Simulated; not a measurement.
# SnSb (Fm-3m): vibrational entropy S against temperature, fitted and tested on a withheld row

System: SnSb (Fm-3m), 1 Sn and 1 Sb in the cell. Cell as run: a = 4.304, b = 4.304, c = 4.304 Å, angles 60.0, 60.0, 60.0°, 2 atoms. From the study “SnSb (Fm-3m): phonons and vibrational spectra”.

Method: DFT PBEsol, scalar-relativistic, plane waves, PAW; PAW set soft_1. Settings shared by all rows: cutoff 420 eV, 12×12×12 k-mesh, 4×4×4 q-mesh, Methfessel-Paxton occupations, smearing width 0.2 eV, PAW set soft 1. The program's warnings: eigensolver not converged. The phonon runs are without spin polarisation, although the cell has an odd electron count. Spin-orbit coupling is left out, which can matter for the heavy elements here. A phonon run warned that its eigensolver left some bands unconverged in a pass. These are harmonic frequencies at zero temperature: anharmonic shifts, linewidths and thermal expansion are left out.

Harmonic thermodynamic functions per atom, from the density of states. Interpolated from a 4×4×4 q mesh.

Computed values, one withheld:

```
temperature (K)  vibrational entropy S (J/mol-atom/K)
              0                                  0.00
             50                                  9.49
            100                                 22.46
            200                                 38.45
            300                                 48.31
            400                                 55.40
            500                                     ?
            600                                 65.45
            700                                 69.28
            800                                 72.60
            900                                 75.53
           1000                                 78.16
```

What vibrational entropy S should the row at temperature = 500 K hold? Fit a suitable law to the other rows.

**Law.** At high temperature the harmonic entropy is S = 3R [ln(T/θ₀) + 1] + b/T², with kθ₀ the geometric mean of ħω, so S − 3R ln T is a straight line in 1/T² (3R = 24.943 J/(mol K), T in K). Only rows from 300 K up are used. In symbols, S − 3R ln T = c0 + c1 (10⁴/T²), with vibrational entropy S in J/mol-atom/K.

**Fit.** Least squares on 7 rows: the means are 0.0371096 for 10⁴/T² and -94.0959 for S − 3R ln T; the sums about the means are Sxx = 0.00829651 and Sxy = 0.015177. So c1 = Sxy/Sxx = 1.8293 and c0 = -94.0959 − c1 × 0.0371096 = -94.1638.

```
temperature (K)    10⁴/T²  S − 3R ln T  computed     fit  computed − fit
            300   0.11111     -93.9617     48.31  48.311          -0.001
            400    0.0625     -94.0475     55.40  55.398           0.002
            600  0.027778     -94.1112     65.45  65.448           0.002
            700  0.020408     -94.1262     69.28  69.280           0.000
            800  0.015625     -94.1369     72.60  72.602          -0.002
            900  0.012346     -94.1449     75.53  75.534          -0.004
           1000      0.01     -94.1429     78.16  78.157           0.003
```

The intercept is 3R (1 − ln θ₀), so θ₀ = exp(1 − c0/3R) = 119 K, or 82.4 cm⁻¹.

**Prediction.** At temperature = 500 K, 10⁴/T² = 0.04, the fit gives S − 3R ln T = -94.0906, so the law predicts 60.923 J/mol-atom/K. The computed value is 60.92 J/mol-atom/K, within one unit of its last digit of the prediction. The row lies between fitted rows, so this is an interpolation.

The run (DFPT phonons, PBEsol, SnSb, 2 atoms, k-mesh 12×12×12, cutoff 420 eV, q-mesh 4×4×4) took 4.7 min on 4 threads of Arm Neoverse V2, shared host.

[Logs are printed without paths, hosts, clocks, repeated set-up lines and the standing remarks that a program may print on its own settings, such as how far it seeks lower states.]

[Hosts, paths, dates, database ids (printed as entryN), source tags and the programs' standing remarks are cut or masked in the printed files.]
